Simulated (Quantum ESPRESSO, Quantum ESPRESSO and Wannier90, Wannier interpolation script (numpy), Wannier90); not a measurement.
**Strain and the Hall conductivities of TaN**

How sensitive is the Hall response of TaN to the lattice?

Program: Quantum ESPRESSO and Wannier90. Level of theory: PBE, plane waves, spinors with spin–orbit coupling; Wannier interpolation. Results are calculated unless marked as measured.

### 1. The structure

It takes space group Fm-3m (No. 225, cubic). Conventional cell: a = 4.358 Å, b = 4.358 Å, c = 4.358 Å, α = 90.00°, β = 90.00°, γ = 90.00°. Ta has 6 N at 2.18 Å nearest. N has 6 Ta at 2.18 Å nearest. Farther neighbours and most contacts between anions are not listed.

The cell is taken from the Crystallography Open Database. 

### 2. Self-consistent run, Quantum ESPRESSO

Without spin–orbit coupling the spin Hall conductivity of a non-magnetic crystal vanishes, so the run uses two-component states. It also sets the energy scale for the windows of the Wannier step.

scf.in reads:

```
&control
  calculation = 'scf', prefix = 'w', outdir = './tmp', pseudo_dir = './pseudo'
/
&system
  ibrav = 0, nat = 2, ntyp = 2
  ecutwfc = 71
  occupations = 'smearing', smearing = 'fd', degauss = 0.003675
  nbnd = 31
  noncolin = .true., lspinorb = .true.
/
&electrons
  conv_thr = 1e-09, mixing_beta = 0.4, mixing_mode = 'plain', electron_maxstep = 100
/
CELL_PARAMETERS angstrom
 0.00000000 2.17900000 2.17900000
 2.17900000 0.00000000 2.17900000
 2.17900000 2.17900000 0.00000000
ATOMIC_SPECIES
 Ta 1.0 Ta.upf
 N 1.0 N.upf
ATOMIC_POSITIONS crystal
 Ta 0.50000000 0.50000000 0.50000000
 N 0.00000000 0.00000000 0.00000000
K_POINTS automatic
 8 8 8 0 0 0
```

Started as:

```bash
OMP_NUM_THREADS=1 mpirun -n 8 pw.x -nk 8 -in scf.in > scf.out
```

Log:

```text
[excerpt: banner, timings and solver notes left out]
Program PWSCF v.7.5 starts
     bravais-lattice index     =            0
     lattice parameter (alat)  =       5.8233  a.u.
     unit-cell volume          =     139.6363 (a.u.)^3
     number of atoms/cell      =            2
     number of atomic types    =            2
     number of electrons       =        18.00
     number of Kohn-Sham states=           31
[...]
Called by electrons:
     Called by c_bands:
     Called by *egterg:
     Called by h_psi:
                                        0.00s GPU  (     141 calls)
     General routines
     Parallel routines
=------------------------------------------------------------------------------=
   JOB DONE.
=------------------------------------------------------------------------------=
=------------------------------------------------------------------------------=
   JOB DONE.
=------------------------------------------------------------------------------=
[key lines of the parts left out:]
!    total energy              =    -151.33262196 Ry
the Fermi energy is    22.2555 ev
convergence has been achieved in  10 iterations
```

The job ended after 5.9 s (8 MPI ranks of Arm Neoverse V1, shared host).

Read from the output:

```
Fermi energy : 22.26 eV
```

The run, held to time reversal, converged; its Fermi energy lies at 22.26 eV on this program's zero.

### 3. States on the Wannier mesh

This interface needs every point of a uniform mesh, without symmetry, and many empty states for the outer window.

nscf.in reads:

```
&control
  calculation = 'nscf', prefix = 'w', outdir = './tmp', pseudo_dir = './pseudo', verbosity = 'low'
/
&system
  ibrav = 0, nat = 2, ntyp = 2
  ecutwfc = 71
  occupations = 'smearing', smearing = 'fd', degauss = 0.003675
  nbnd = 40
  noncolin = .true., lspinorb = .true.
  nosym = .true., noinv = .true.
/
&electrons
  conv_thr = 1e-09, mixing_beta = 0.4, mixing_mode = 'plain', electron_maxstep = 100, diago_full_acc = .true.
/
CELL_PARAMETERS angstrom
 0.00000000 2.17900000 2.17900000
 2.17900000 0.00000000 2.17900000
 2.17900000 2.17900000 0.00000000
ATOMIC_SPECIES
 Ta 1.0 Ta.upf
 N 1.0 N.upf
ATOMIC_POSITIONS crystal
 Ta 0.50000000 0.50000000 0.50000000
 N 0.00000000 0.00000000 0.00000000
K_POINTS crystal
125
 0.0000000000 0.0000000000 0.0000000000 0.00800000
 0.0000000000 0.0000000000 0.2000000000 0.00800000
 0.0000000000 0.0000000000 0.4000000000 0.00800000
 ... (the rest of the uniform mesh)
```

Started as:

```bash
OMP_NUM_THREADS=1 mpirun -n 8 pw.x -nk 8 -in nscf.in > nscf.out
```

Log:

```text
[excerpt: banner, timings and solver notes left out]
[banner, memory and clock lines left out]
     bravais-lattice index     =            0
     lattice parameter (alat)  =       5.8233  a.u.
     unit-cell volume          =     139.6363 (a.u.)^3
     number of atoms/cell      =            2
     number of atomic types    =            2
     number of electrons       =        18.00
     number of Kohn-Sham states=           40
     kinetic-energy cutoff     =      71.0000  Ry
     charge density cutoff     =     284.0000  Ry
[...]
Dense  grid:    11191 G-vectors     FFT dimensions: (  32,  32,  32)
     The potential is recalculated from file :
     ./tmp/w.save/charge-density
     Starting wfcs are   28 randomized atomic wfcs +   12 random wfcs
     Band Structure Calculation
     End of band structure calculation
     Number of k-points >= 100: set verbosity='high' to print the bands.
     the Fermi energy is    22.3949 ev
     (compare with:    22.2555 eV, computed in scf)
     XML data file, pseudopotentials, collected wavefunctions
                                        0.00s GPU  (     709 calls)
                                        0.00s GPU  (     709 calls)
```

The job ended after 19 s (8 MPI ranks).

### 4. The interface to Wannier90

Overlaps between neighbouring points give spreads and the position operator; the spin matrices serve the spin current.

pw2wan.in reads:

```
&inputpp
  outdir = './tmp', prefix = 'w', seedname = 'w'
  write_mmn = .true., write_amn = .true., write_spn = .true., spn_formatted = .true.
/
```

Started as:

```bash
OMP_NUM_THREADS=1 mpirun -n 8 pw2wannier90.x -in pw2wan.in > pw2wannier90.out
```

Log:

```text
[excerpt: banner, timings and solver notes left out]
[banner, memory and clock lines left out]
     Reading nscf_save data
     ./tmp/w.save/
     IMPORTANT: XC functional enforced from input :
     Exchange-correlation= PBE
                           (   1   4   3   4   0   0   0)
     Any further DFT definition will be discarded
     Please, verify this is what you really want
     Reading collected, re-writing distributed wavefunctions
      Spin CASE ( non-collinear )
  Wannier mode is: standalone
  -----------------
  *** Reading nnkp
  -----------------
[...]
0.707107    0.707107    0.707107  2  1  1    1.000000
[... cut ...]
  *** Compute  A projections
  Number of local k points =      125
  AMN calculated
  ---------------
  *** Compute  M
  ---------------
  Number of local k points =      125
  MMN calculated
  ------------------
  *** Compute  Spin
  ------------------
  Number of local k points =      125
  SPIN calculated
  *** Orbital terms are not computed
  *** SHC terms are not computed
  ----------------
  *** Write bands
  ----------------
  *** Plot info is not printed
  *** Parity info is not printed
  ------------
  *** Stop pp
  ------------
     Internal routines:
     Internal routines:
```

The job ended after 8.8 s (8 MPI ranks).

### 5. Subspace and localisation

Wannier90 first disentangles the subspace, then fixes the gauge.

w.win reads:

```
num_wann = 20
num_bands = 32
exclude_bands = 1-8
dis_win_max = 46.11
dis_froz_max = 25.26
dis_num_iter = 200
dis_conv_tol = 1e-7
dis_mix_ratio = 0.8
num_iter = 200
conv_tol = 1e-6
conv_window = 4
num_print_cycles = 50
guiding_centres = true
spinors = true
spn_formatted = true
write_u_matrices = true
begin projections
f=0.500000,0.500000,0.500000:s;d
f=0.000000,0.000000,0.000000:s;p
end projections
begin unit_cell_cart
ang
 0.00000000 2.17900000 2.17900000
 2.17900000 0.00000000 2.17900000
 2.17900000 2.17900000 0.00000000
end unit_cell_cart
begin atoms_frac
Ta 0.50000000 0.50000000 0.50000000
N 0.00000000 0.00000000 0.00000000
end atoms_frac
mp_grid = 5 5 5
begin kpoints
 0.0000000000 0.0000000000 0.0000000000
 0.0000000000 0.0000000000 0.2000000000
 0.0000000000 0.0000000000 0.4000000000
 ... (the rest of the uniform mesh)
end kpoints
```

Started as:

```bash
OMP_NUM_THREADS=1 mpirun -n 8 wannier90.x w > wannier90.out
```

Log:

```text
[excerpt: banners, tables of k-points and intermediate centres left out]
                                    SYSTEM
                                    ------
                              Lattice Vectors (Ang)
                    a_1     0.000000   2.179000   2.179000
                    a_2     2.179000   0.000000   2.179000
                    a_3     2.179000   2.179000   0.000000
                   Unit Cell Volume:      20.69196  (Ang^3)
                        Reciprocal-Space Vectors (Ang^-1)
                    b_1    -1.441759   1.441759   1.441759
[...]
 All done: wannier90 exiting
```

Numbers from this step:

| Quantity | Value |
| --- | --- |
| gauge-invariant spread | 20.69 Å² |
| diagonal spread | 7.47e-4 Å² |
| off-diagonal spread | 3.344 Å² |
| total spread | 24.03 Å² |

Interpolated by postw90 (geninterp) along a path through the zone, the model misses the run's bands near the Fermi energy by 81 meV r.m.s. (466 meV at most).

### 6. Interpolation on dense meshes

Now the model is summed over the zone. Several meshes show the convergence; the finer ones use the symmetry of the state to skip equivalent points.

A script takes Wannier90's subspace and gauge as they are, with no iterations of its own, and reads the exact spin matrices. Pairs of states closer than 0.02 eV are damped in the spin and orbital sums (the key broadening serves the optics alone). Meshes are rounded to multiples of the Wannier mesh, and the results are averaged over the point group, which imposes its zeros and equalities. 

berry.in reads:

```
seed = w
model = wannier90
reduce_mesh = true
fermi_energy = 22.25552
temperature = 300
threads = 8
electrons = 10
meshes = 40 40 40  85 85 85  125 125 125
outer_window = 2.94 46.11
frozen_window = 2.94 25.26
broadening = 0.1
```

Started as:

```bash
python berry.py berry.in
```

Log:

```text
Wannier interpolation of Berry-phase quantities

 bands 32, functions 20, k-points 125 (5 5 5), neighbours 8
 states in the outer window: 22 to 30; frozen: 12 to 20
 subspace: Omega_I = 20.6853 A^2 [...]; least singular value of the projections 2.14e-01; [...]; share on the trial orbitals 0.9790
 total spread 24.0298 A^2
   n      centre (A)                     spread (A^2)
   1    2.1790    2.1790    2.1790     2.2638
   2    2.1790    2.1790    2.1790     2.2638
   3    2.1790    2.1790    2.1790     1.0241
   4    2.1790    2.1790    2.1790     1.0241
   5    2.1790    2.1790    2.1790     1.5580
   6    2.1790    2.1790    2.1790     1.5580
[...]
sums are averaged over 96 operations of the point group (48 with time reversal)
 Fermi level of the model for 10 electrons at 300 K: 22.2496 eV (-6 meV from the typed one)
 model ready after 2 s

 anomalous Hall conductivity at the Fermi level (S/cm)
   mesh            T = 0: yz          zx          xy    |  T: yz          zx          xy       seconds   points summed
   40   40   40          0.0         0.0         0.0  |         0.0         0.0         0.0       6.7     64000
   85   85   85          0.0         0.0         0.0  |         0.0         0.0         0.0       2.4     20625
  125  125  125          0.0         0.0         0.0  |         0.0         0.0         0.0       6.1     56875
 mesh 40 40 40: spin Hall z:xy x:yz y:zx    -285.2    -285.2    -285.2; orbital     377.9     377.9     377.9; Nernst   0.000   0.000   0.000
 mesh 85 85 85: spin Hall z:xy x:yz y:zx    -300.0    -300.0    -300.0; orbital     378.8     378.8     378.8; Nernst   0.000   0.000   0.000
 mesh 125 125 125: spin Hall z:xy x:yz y:zx    -296.3    -296.3    -296.3; orbital     376.5     376.5     376.5; Nernst   0.000   0.000   0.000
 largest part removed by the averaging on the shifted mesh 40 40 40 (noise of model and mesh): ahc 0, shc 7, ohc 23

 at the Fermi level, T = 300 K: states below 10.000, density of states 0.729 /eV a cell
[...]
plasma energies xx yy zz (eV):   10.544   10.544   10.544
[...]
spin Hall conductivity ((hbar/e) S/cm); rows current, columns field
   x         0.0        0.0        0.0
             0.0        0.0     -296.3
             0.0      296.3        0.0
   y         0.0        0.0      296.3
             0.0        0.0        0.0
          -296.3        0.0        0.0
   z         0.0     -296.3        0.0
           296.3        0.0        0.0
             0.0        0.0        0.0
 orbital (atom-centred) Hall conductivity ((hbar/e) S/cm); rows current, columns field
   x         0.0        0.0        0.0
             0.0        0.0      376.5
             0.0     -376.5        0.0
   y         0.0        0.0     -376.5
             0.0        0.0        0.0
           376.5        0.0        0.0
   z         0.0      376.5        0.0
          -376.5        0.0        0.0
             0.0        0.0        0.0
[...]
done after 17 s
```

The job ended after 18 s (8 threads; peak memory 0.24 GiB).

The model misses the run's bands near the Fermi energy by more than 50 meV r.m.s. or 400 meV, so its sums are not taken as properties.

This step gave:

| Property | Result |
| --- | --- |
| least singular value of the projections | 0.2141 |
| miss along the path near the Fermi energy, r.m.s. | 0.081 eV |
| miss along the path near the Fermi energy, largest | 0.4657 eV |

### 7. The state with spin–orbit coupling, Quantum ESPRESSO

The cell is changed (volume strain -0.060, counted from the unstrained cell), and the chain is run anew.

The cell differs from the one that the last finished run ended in (a 3.082 → 3.019 Å, b 3.082 → 3.019 Å, c 3.082 → 3.019 Å).

Changes to scf.in since step 2:

```diff
@@ -14,5 +14,5 @@
 CELL_PARAMETERS angstrom
- 0.00000000 2.17900000 2.17900000
- 2.17900000 0.00000000 2.17900000
- 2.17900000 2.17900000 0.00000000
+ 0.00000000 2.13451813 2.13451813
+ 2.13451813 0.00000000 2.13451813
+ 2.13451813 2.13451813 0.00000000
 ATOMIC_SPECIES
```

Started as:

```bash
OMP_NUM_THREADS=1 mpirun -n 8 pw.x -nk 8 -in scf.in > scf.out
```

Log:

```text
[excerpt: banner, timings and solver notes left out]
[banner, memory and clock lines left out]
     bravais-lattice index     =            0
     lattice parameter (alat)  =       5.7044  a.u.
     unit-cell volume          =     131.2581 (a.u.)^3
     number of atoms/cell      =            2
     number of atomic types    =            2
     number of electrons       =        18.00
     number of Kohn-Sham states=           31
[...]
The total energy is F=E-TS. E is the sum of the following terms:
     one-electron contribution =      -1.29715575 Ry
     hartree contribution      =      13.96582168 Ry
     xc contribution           =     -36.16936164 Ry
     ewald contribution        =    -127.81566604 Ry
     convergence has been achieved in  10 iterations
     XML data file, charge density, pseudopotentials, collected wavefunctions
                                        0.00s GPU  (     147 calls)
                                        0.00s GPU  (     147 calls)
[key lines of the parts left out:]
!    total energy              =    -151.31678156 Ry
the Fermi energy is    23.7635 ev
```

It took 5.8 s on 8 MPI ranks.

Read from the output:

```
Fermi energy : 23.76 eV
```

The run, held to time reversal, converged; its Fermi energy lies at 23.76 eV on this program's zero.

(Continued in part 2 of 2.)

[Logs and program files are shortened in this print: banners, set-up blocks, solver, clock and traceback lines can be left out without a mark of their own.]

[Logs are printed without paths, hosts, clocks, repeated set-up lines and the standing remarks that a program may print on its own settings, such as how far it seeks lower states.]

[Hosts, paths, dates, database ids (printed as entryN), source tags and the programs' standing remarks are cut or masked in the printed files.]

[Where a cell is said to come from a database of computed structures, the database is the Materials Project.]

[Lattice constants of own cells that a recipe calls measured were typed without a cited source.]
